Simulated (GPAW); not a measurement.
**Cost against accuracy in the optics of HfB**

Settings are changed, step by step, from a base run on HfB.

Method: DFT, revPBE, plane-wave PAW (GPAW data sets), scalar-relativistic, RPA, optical limit, in GPAW 26.7.0.

## (1) The structure

Symmetry: Fm-3m, No. 225, cubic system. Conventional cell: a = 4.620 Å, b = 4.620 Å, c = 4.620 Å, α = 90.00°, β = 90.00°, γ = 90.00°. Nearest to Hf lie 6 B at 2.31 Å. B has 6 Hf at 2.31 Å nearest. Farther neighbours are not listed.

## (2) Ground state

The self-consistent density comes first; it also tells whether there is a gap, which decides the occupations and the need for a Drude term.

This step: DFT, revPBE, plane-wave PAW (GPAW data sets), scalar-relativistic, ground state (GPAW 26.7.0).

gs.py

```python
from ase import Atoms
from ase.dft.bandgap import bandgap
from gpaw import GPAW, PW, FermiDirac

atoms = Atoms(['Hf', 'B'],
              cell=[[0.000000000000, 2.310000000000, 2.310000000000],
                    [2.310000000000, 0.000000000000, 2.310000000000],
                    [2.310000000000, 2.310000000000, 0.000000000000]],
              scaled_positions=[[0.500000000000, 0.500000000000, 0.500000000000],
                                [0.000000000000, 0.000000000000, 0.000000000000]],
              pbc=[True, True, True])
atoms.calc = GPAW(mode=PW(500), xc='revPBE', kpts={'size': (8, 8, 8), 'gamma': True},
                  occupations=FermiDirac(0.05), maxiter=150, txt='gs.txt')
print('energy (eV)', atoms.get_potential_energy())
print('Fermi level (eV)', atoms.calc.get_fermi_level())
print('valence electrons', atoms.calc.get_number_of_electrons())
print('gap (eV)', bandgap(atoms.calc, output=None)[0])
print('direct gap (eV)', bandgap(atoms.calc, direct=True, output=None)[0])
atoms.calc.write('gs.gpw')
```

Command:

```console
OMP_NUM_THREADS=1 python gs.py
```

Numbers of over 12 decimals in the logs are rounded to 6 here.

The program printed:

```text
__  _  _
 | _ |_)|_||  |
 |__||  | ||/\| - 26.7.0

Versions:
  Python: 3.12.14
  ASE:    3.29.0
  Numpy:  2.5.5
  Scipy:  1.18.1
  Libxc:  7.0.0

Input parameters:
  mode=PW(ecut=500.0),
  kpts=MonkhorstPack(size=(8, 8, 8), gamma=True),
  maxiter=150,
  occupations=Occupations(name='fermi-dirac', width=0.05, fixmagmom=False),
  xc=XC(name='revPBE')

Diagonalizing LCAO Hamiltonian
Converting LCAO to pw mode

[...]
| band index |      eig [eV] | occ [0-2] |
|          0 |       -49.141 |     2.000 |
|          1 |       -17.860 |     2.000 |
|          2 |       -17.860 |     2.000 |
[...]
|         11 |        14.741 |     0.000 |
|         12 |        14.741 |     0.000 |

No gap
No difference between direct/indirect transitions

--- standard output ---
energy (eV) -13.937600
Fermi level (eV) 10.570173
valence electrons 15.0
gap (eV) 0.0
direct gap (eV) 0.0
[key lines of the parts left out:]
Converged in 8 steps
Free energy:     -13.943091
dipole moment: (-7.107097, -7.107097, -7.107097)  # |e|*Ang
```

Elapsed: 7.8 s, on 1 thread of Arm Neoverse V1, shared host; peak memory 0.13 GiB.

This step gave:

* energy: -13.94 eV
* Fermi energy: 10.57 eV
* electrons: 15

There are states at the Fermi level within the smearing, so the occupations stay smeared and the carriers get a Drude term.

## (3) Bands for the response

The response needs many more empty bands than the density does.

This step: DFT, revPBE, plane-wave PAW (GPAW data sets), scalar-relativistic, bands at fixed density (GPAW 26.7.0).

nscf.py

```python
from ase.dft.bandgap import bandgap
from gpaw import GPAW, FermiDirac

calc = GPAW('gs.gpw').fixed_density(kpts={'size': (18, 18, 18), 'gamma': True}, nbands=29, convergence={'bands': 23},
                                    occupations=FermiDirac(0.05), txt='nscf.txt')
print('gap (eV)', bandgap(calc, output=None)[0])
print('direct gap (eV)', bandgap(calc, direct=True, output=None)[0])
print('top band over the Fermi level (eV)', min(calc.get_eigenvalues(kpt=k)[22] for k in range(len(calc.get_ibz_k_points()))) - calc.get_fermi_level())
calc.write('full.gpw', mode='all')
```

Command:

```console
OMP_NUM_THREADS=1 python nscf.py
```

The program printed:

```text
Diagonalizing LCAO Hamiltonian
Converting LCAO to pw mode
convergence criteria:
- Maximum integral of absolute [eigenst]ate change: 4e-08 eV^2 / valence electron
maximum number of iterations: 150

SCF iterations
|iter     |      energy | eigst |  dens |
|iter:   1||             | +2.90 |       |
|iter:   2||             | +0.74 |       |
|iter:   3||             | -1.21 |       |
|iter:   4||             | -3.22 |       |
|iter:   5||             | -5.00 |       |
|iter:   6||             | -6.88 |       |
|iter:   7||             | -7.98c|       |
SCF steps: 7
  __  _  _
 | _ |_)|_||  |
 |__||  | ||/\| - 26.7.0

Versions:
  Python: 3.12.14
  ASE:    3.29.0
  Numpy:  2.5.5
  Scipy:  1.18.1
  Libxc:  7.0.0

Input parameters:
  mode=PW(ecut=500.0),
  convergence={'bands': 23},
  gpts=array([18, 18, 18]),
  kpts=MonkhorstPack(size=(18, 18, 18), gamma=True),
  maxiter=150,
  nbands=29,
  occupations=Occupations(name='fermi-dirac', width=0.05, fixmagmom=False),
  parallel={},
  xc=XC(name='revPBE')

--- standard output ---
gap (eV) 0.0
direct gap (eV) 0.0
top band over the Fermi level (eV) 29.691659
```

Elapsed: 64 s, on 1 thread; peak memory 0.22 GiB.

## (4) Dielectric function, RPA

Local fields let the induced charge screen the field inside the cell, which as a rule lowers ε, most along directions where the density is uneven.

This step: DFT, revPBE, plane-wave PAW (GPAW data sets), scalar-relativistic, RPA, optical limit (GPAW 26.7.0).

df.py

```python
from gpaw.response.df import DielectricFunction

df = DielectricFunction('full.gpw', frequencies={'type': 'nonlinear', 'domega0': 0.03, 'omega2': 8},
                        ecut=50,
                        eta=0.1,
                        nbands=23,
                        rate=0.2,
                        txt='df.txt')
for direction in ['x']:
    df.get_dielectric_function(xc='RPA', direction=direction, filename=f'df_{direction}.csv')
```

Command:

```console
OMP_NUM_THREADS=1 python df.py
```

The program printed:

```text
Using integrator: PointIntegrator
NonLinearFrequencyDescriptor(from 0.000 to 94.979 eV, 536 points)
Nonperiodic BCs:  [False False False]
Using integrator: PointIntegrator
NonLinearFrequencyDescriptor(from 0.000 to 94.979 eV, 536 points)
Nonperiodic BCs:  [False False False]
Using integrator: PointIntegrator

Calculating chi0 body with:
    Ground state adapter containing:
    Number of spins: 1
    Number of kpoints: 5832
    Number of irreducible kpoints: 195
    Number of completely occupied states: 5
    Number of partially occupied states: 8

[...]
Integral kind: spectral function wings

Calculating drude chi0 with:
    Number of frequency points:536
    Plasma frequency decay rate: 0.2 eV

    Ground state adapter containing:
    Number of spins: 1
    Number of kpoints: 5832
    Number of irreducible kpoints: 195
    Number of completely occupied states: 5
    Number of partially occupied states: 8

Symmetries of q_c:
    Direct symmetries (Uq -> q): 48
    Indirect symmetries (TUq -> q): 0
In total 48 allowed symmetries.

195 groups of equivalent kpoints. 96.656379% reduction.

Integral kind: intraband
Plasma frequency:
[[7.16-0.j 0.  +0.j 0.  +0.j]
 [0.  +0.j 7.16-0.j 0.  -0.j]
 [0.  -0.j 0.  -0.j 7.16-0.j]]
```

The job ended after 16 s (1 thread; peak memory 0.22 GiB).

The Im ε, E ∥ x has structure finer than the step of the table below, so its rows give means over 0.5 eV, whole bins alone (the curve runs from 0.619 to 15.0 eV). Peaks (eV: height): 3.72: 9.49, 8.96: 7.60.

Sum at mesh points, not converged in k. Table of Im ε, E ∥ x by photon energy; means over each step:

| photon energy (eV) | Im ε, E ∥ x |
| --- | --- |
| 1.0 | 33.1 |
| 1.5 | 16.4 |
| 2.0 | 10.5 |
| 2.5 | 8.70 |
| 3.0 | 7.89 |
| 3.5 | 9.08 |
| 4.0 | 8.65 |
| 4.5 | 7.45 |
| 5.0 | 6.93 |
| 5.5 | 6.80 |
| 6.0 | 6.91 |
| 6.5 | 6.87 |
| 7.0 | 6.47 |
| 7.5 | 4.94 |
| 8.0 | 4.41 |
| 8.5 | 5.81 |
| 9.0 | 6.94 |
| 9.5 | 4.16 |
| 10.0 | 3.52 |
| 10.5 | 3.50 |
| 11.0 | 3.36 |
| 11.5 | 3.56 |
| 12.0 | 3.57 |
| 12.5 | 3.81 |
| 13.0 | 2.99 |
| 13.5 | 1.86 |
| 14.0 | 1.37 |
| 14.5 | 1.34 |

## (5) ALDA kernel

The adiabatic LDA kernel adds short-range exchange and correlation to the response; in crystals it binds no excitons.

This step: DFT, revPBE, plane-wave PAW (GPAW data sets), scalar-relativistic, linear-response TDDFT with the ALDA kernel, optical limit (GPAW 26.7.0).

df.py, as its differences from that of step 4:

```diff
@@ -9,2 +9,2 @@
 for direction in ['x']:
-    df.get_dielectric_function(xc='RPA', direction=direction, filename=f'df_{direction}.csv')
+    df.get_dielectric_function(xc='ALDA', direction=direction, filename=f'df_{direction}.csv')
```

Command:

```console
OMP_NUM_THREADS=1 python df.py
```

The program printed:

```text
Using integrator: PointIntegrator
NonLinearFrequencyDescriptor(from 0.000 to 94.979 eV, 536 points)
Nonperiodic BCs:  [False False False]
Using integrator: PointIntegrator
NonLinearFrequencyDescriptor(from 0.000 to 94.979 eV, 536 points)
Nonperiodic BCs:  [False False False]
Using integrator: PointIntegrator

Calculating chi0 body with:
    Ground state adapter containing:
    Number of spins: 1
    Number of kpoints: 5832
    Number of irreducible kpoints: 195
    Number of completely occupied states: 5
    Number of partially occupied states: 8

[...]
Integral kind: spectral function wings

Calculating drude chi0 with:
    Number of frequency points:536
    Plasma frequency decay rate: 0.2 eV

    Ground state adapter containing:
    Number of spins: 1
    Number of kpoints: 5832
    Number of irreducible kpoints: 195
    Number of completely occupied states: 5
    Number of partially occupied states: 8

Symmetries of q_c:
    Direct symmetries (Uq -> q): 48
    Indirect symmetries (TUq -> q): 0
In total 48 allowed symmetries.

195 groups of equivalent kpoints. 96.656379% reduction.

Integral kind: intraband
Plasma frequency:
[[7.16-0.j 0.  +0.j 0.  +0.j]
 [0.  +0.j 7.16-0.j 0.  -0.j]
 [0.  -0.j 0.  -0.j 7.16-0.j]]
```

The job ended after 18 s (1 thread; peak memory 0.41 GiB).

The Im ε has structure finer than the step of the table below, so its rows give means over 0.5 eV, whole bins alone (the curve runs from 0.619 to 15.0 eV). Peaks (eV: height): base run 3.72: 9.49, 8.96: 7.60; ALDA kernel 3.72: 9.47, 8.96: 7.54.

The runs together. The Im ε by photon energy; means over each step:

| photon energy (eV) | base run | ALDA kernel |
| --- | --- | --- |
| 1.0 | 33.1 | 33.1 |
| 1.5 | 16.4 | 16.4 |
| 2.0 | 10.5 | 10.5 |
| 2.5 | 8.70 | 8.68 |
| 3.0 | 7.89 | 7.88 |
| 3.5 | 9.08 | 9.07 |
| 4.0 | 8.65 | 8.64 |
| 4.5 | 7.45 | 7.44 |
| 5.0 | 6.93 | 6.92 |
| 5.5 | 6.80 | 6.79 |
| 6.0 | 6.91 | 6.91 |
| 6.5 | 6.87 | 6.88 |
| 7.0 | 6.47 | 6.47 |
| 7.5 | 4.94 | 4.94 |
| 8.0 | 4.41 | 4.40 |
| 8.5 | 5.81 | 5.79 |
| 9.0 | 6.94 | 6.88 |
| 9.5 | 4.16 | 4.12 |
| 10.0 | 3.52 | 3.51 |
| 10.5 | 3.50 | 3.51 |
| 11.0 | 3.36 | 3.35 |
| 11.5 | 3.56 | 3.55 |
| 12.0 | 3.57 | 3.58 |
| 12.5 | 3.81 | 3.84 |
| 13.0 | 2.99 | 3.02 |
| 13.5 | 1.86 | 1.88 |
| 14.0 | 1.37 | 1.38 |
| 14.5 | 1.34 | 1.34 |

## (6) Broadening, 0.5 eV

The broadening is typed; it stands in for lifetimes and for the finite mesh, and it sets peak heights.

This step: DFT, revPBE, plane-wave PAW (GPAW data sets), scalar-relativistic, RPA, optical limit (GPAW 26.7.0).

df.py

```python
from gpaw.response.df import DielectricFunction

df = DielectricFunction('full.gpw', frequencies={'type': 'nonlinear', 'domega0': 0.03, 'omega2': 8},
                        ecut=50,
                        eta=0.5,
                        nbands=23,
                        rate=0.2,
                        txt='df.txt')
for direction in ['x']:
    df.get_dielectric_function(xc='RPA', direction=direction, filename=f'df_{direction}.csv')
```

Command:

```console
OMP_NUM_THREADS=1 python df.py
```

The program printed:

```text
Using integrator: PointIntegrator
NonLinearFrequencyDescriptor(from 0.000 to 94.979 eV, 536 points)
Nonperiodic BCs:  [False False False]
Using integrator: PointIntegrator
NonLinearFrequencyDescriptor(from 0.000 to 94.979 eV, 536 points)
Nonperiodic BCs:  [False False False]
Using integrator: PointIntegrator

Calculating chi0 body with:
    Ground state adapter containing:
    Number of spins: 1
    Number of kpoints: 5832
    Number of irreducible kpoints: 195
    Number of completely occupied states: 5
    Number of partially occupied states: 8

[...]
Integral kind: spectral function wings

Calculating drude chi0 with:
    Number of frequency points:536
    Plasma frequency decay rate: 0.2 eV

    Ground state adapter containing:
    Number of spins: 1
    Number of kpoints: 5832
    Number of irreducible kpoints: 195
    Number of completely occupied states: 5
    Number of partially occupied states: 8

Symmetries of q_c:
    Direct symmetries (Uq -> q): 48
    Indirect symmetries (TUq -> q): 0
In total 48 allowed symmetries.

195 groups of equivalent kpoints. 96.656379% reduction.

Integral kind: intraband
Plasma frequency:
[[7.16-0.j 0.  +0.j 0.  +0.j]
 [0.  +0.j 7.16-0.j 0.  -0.j]
 [0.  -0.j 0.  -0.j 7.16-0.j]]
```

Run time: 16 s. Hardware: 1 thread; peak memory 0.22 GiB.

The Im ε has structure finer than the step of the table below, so its rows give means over 0.5 eV, whole bins alone (the curve runs from 0.619 to 15.0 eV). Peaks (eV: height): base run 3.72: 9.49, 8.96: 7.60.

The runs together. Im ε against photon energy; means over each step:

| photon energy (eV) | base run | broadening, 0.5 eV |
| --- | --- | --- |
| 1.0 | 33.1 | 30.6 |
| 1.5 | 16.4 | 14.6 |
| 2.0 | 10.5 | 10.1 |
| 2.5 | 8.70 | 8.33 |
| 3.0 | 7.89 | 7.82 |
| 3.5 | 9.08 | 7.87 |
| 4.0 | 8.65 | 7.62 |
| 4.5 | 7.45 | 7.10 |
| 5.0 | 6.93 | 6.74 |
| 5.5 | 6.80 | 6.51 |
| 6.0 | 6.91 | 6.41 |
| 6.5 | 6.87 | 6.25 |
| 7.0 | 6.47 | 5.83 |
| 7.5 | 4.94 | 5.19 |
| 8.0 | 4.41 | 4.93 |
| 8.5 | 5.81 | 5.29 |
| 9.0 | 6.94 | 5.35 |
| 9.5 | 4.16 | 4.46 |
| 10.0 | 3.52 | 3.81 |
| 10.5 | 3.50 | 3.56 |
| 11.0 | 3.36 | 3.44 |
| 11.5 | 3.56 | 3.40 |
| 12.0 | 3.57 | 3.35 |
| 12.5 | 3.81 | 3.23 |
| 13.0 | 2.99 | 2.74 |
| 13.5 | 1.86 | 2.09 |
| 14.0 | 1.37 | 1.66 |
| 14.5 | 1.34 | 1.44 |

## (7) Local-field cutoff, 130 eV

The size of the dielectric matrix is changed.

df.py, as its differences from that of step 6:

```diff
@@ -3,4 +3,4 @@
 df = DielectricFunction('full.gpw', frequencies={'type': 'nonlinear', 'domega0': 0.03, 'omega2': 8},
-                        ecut=50,
-                        eta=0.5,
+                        ecut=130,
+                        eta=0.1,
                         nbands=23,
```

Command:

```console
OMP_NUM_THREADS=1 python df.py
```

The program printed:

```text
Using integrator: PointIntegrator
NonLinearFrequencyDescriptor(from 0.000 to 94.979 eV, 536 points)
Nonperiodic BCs:  [False False False]
Using integrator: PointIntegrator
NonLinearFrequencyDescriptor(from 0.000 to 94.979 eV, 536 points)
Nonperiodic BCs:  [False False False]
Using integrator: PointIntegrator

Calculating chi0 body with:
    Ground state adapter containing:
    Number of spins: 1
    Number of kpoints: 5832
    Number of irreducible kpoints: 195
    Number of completely occupied states: 5
    Number of partially occupied states: 8

[...]
Integral kind: spectral function wings

Calculating drude chi0 with:
    Number of frequency points:536
    Plasma frequency decay rate: 0.2 eV

    Ground state adapter containing:
    Number of spins: 1
    Number of kpoints: 5832
    Number of irreducible kpoints: 195
    Number of completely occupied states: 5
    Number of partially occupied states: 8

Symmetries of q_c:
    Direct symmetries (Uq -> q): 48
    Indirect symmetries (TUq -> q): 0
In total 48 allowed symmetries.

195 groups of equivalent kpoints. 96.656379% reduction.

Integral kind: intraband
Plasma frequency:
[[7.16-0.j 0.  +0.j 0.  +0.j]
 [0.  +0.j 7.16-0.j 0.  -0.j]
 [0.  -0.j 0.  -0.j 7.16-0.j]]
```

Elapsed: 17 s, on 1 thread; peak memory 0.32 GiB.

The runs together. Table of Im ε by photon energy; read off at these points:

| photon energy (eV) | base run | local-field cutoff, 130 eV |
| --- | --- | --- |
| 0.750 | 58.6 | 58.5 |
| 1.000 | 31.6 | 31.4 |
| 1.250 | 20.2 | 20.1 |
| 1.500 | 17.4 | 17.2 |
| 1.750 | 12.2 | 12.1 |
| 2.000 | 10.8 | 10.6 |
| 2.250 | 9.03 | 8.88 |
| 2.500 | 8.62 | 8.45 |
| 2.750 | 8.45 | 8.30 |
| 3.000 | 7.58 | 7.46 |
| 3.250 | 9.21 | 9.10 |
| 3.500 | 8.80 | 8.69 |
| 3.750 | 9.36 | 9.26 |
| 4.000 | 9.33 | 9.23 |
| 4.250 | 7.04 | 6.92 |
| 4.500 | 7.37 | 7.25 |
| 4.750 | 7.88 | 7.77 |
| 5.000 | 6.96 | 6.80 |
| 5.250 | 6.94 | 6.79 |
| 5.318 | 7.48 | 7.33 |
| 5.500 | 6.80 | 6.65 |
| 5.750 | 6.84 | 6.62 |
| 5.816 | 7.21 | 6.99 |
| 6.000 | 6.73 | 6.52 |
| 6.250 | 7.13 | 6.92 |
| 6.500 | 6.95 | 6.70 |
| 6.750 | 6.74 | 6.43 |
| 7.000 | 6.76 | 6.49 |
| 7.250 | 5.63 | 5.40 |
| 7.500 | 4.87 | 4.57 |
| 7.750 | 4.55 | 4.24 |
| 8.000 | 4.18 | 3.84 |
| 8.250 | 5.00 | 4.54 |
| 8.500 | 5.59 | 5.00 |
| 8.750 | 6.89 | 6.21 |
| 8.959 | 7.60 | 7.06 |
| 9.000 | 7.47 | 7.05 |
| 9.250 | 5.63 | 5.74 |
| 9.500 | 3.79 | 3.85 |
| 9.750 | 3.71 | 3.70 |
| 10.000 | 3.48 | 3.44 |
| 10.250 | 3.49 | 3.45 |
| 10.500 | 3.54 | 3.49 |
| 10.750 | 3.36 | 3.35 |
| 11.000 | 3.28 | 3.22 |
| 11.250 | 3.65 | 3.59 |
| 11.500 | 3.53 | 3.49 |
| 11.750 | 3.57 | 3.48 |
| 12.000 | 3.41 | 3.28 |
| 12.250 | 3.70 | 3.61 |
| 12.500 | 3.90 | 3.83 |
| 12.750 | 3.86 | 3.88 |
| 13.000 | 2.84 | 2.93 |
| 13.250 | 2.34 | 2.42 |
| 13.500 | 1.76 | 1.81 |
| 13.750 | 1.58 | 1.62 |
| 14.000 | 1.37 | 1.40 |
| 14.250 | 1.23 | 1.25 |
| 14.500 | 1.32 | 1.32 |
| 14.750 | 1.51 | 1.53 |

## (8) What came out

What this shows: The carriers' damping of 0.2 eV is typed, not computed; it shapes the response at the lowest energies. Spin-orbit coupling is left out although heavy atoms are present. In this version of GPAW the matrix elements of the optical limit are incomplete, which can lower ε − 1 by up to a tenth where first-row anions or d states rule, and shift it by more in d metals. GPAW's carrier term has the form −ωp²/(ω + i·rate)², which damps like twice the rate and fails at low energy, so the curves leave the lowest energies out. In the base run the sum runs over mesh points 0.13 Å⁻¹ apart with no interpolation, so peaks are partly noise of the mesh, and the Drude plasma energy, a sum over the Fermi surface, isn't converged.

[Machine, clock and banner lines and Python warnings are left out of the logs.]

[Logs are printed without paths, hosts, clocks, repeated set-up lines and the standing remarks that a program may print on its own settings, such as how far it seeks lower states.]

[Hosts, paths, dates, database ids (printed as entryN), source tags and the programs' standing remarks are cut or masked in the printed files.]
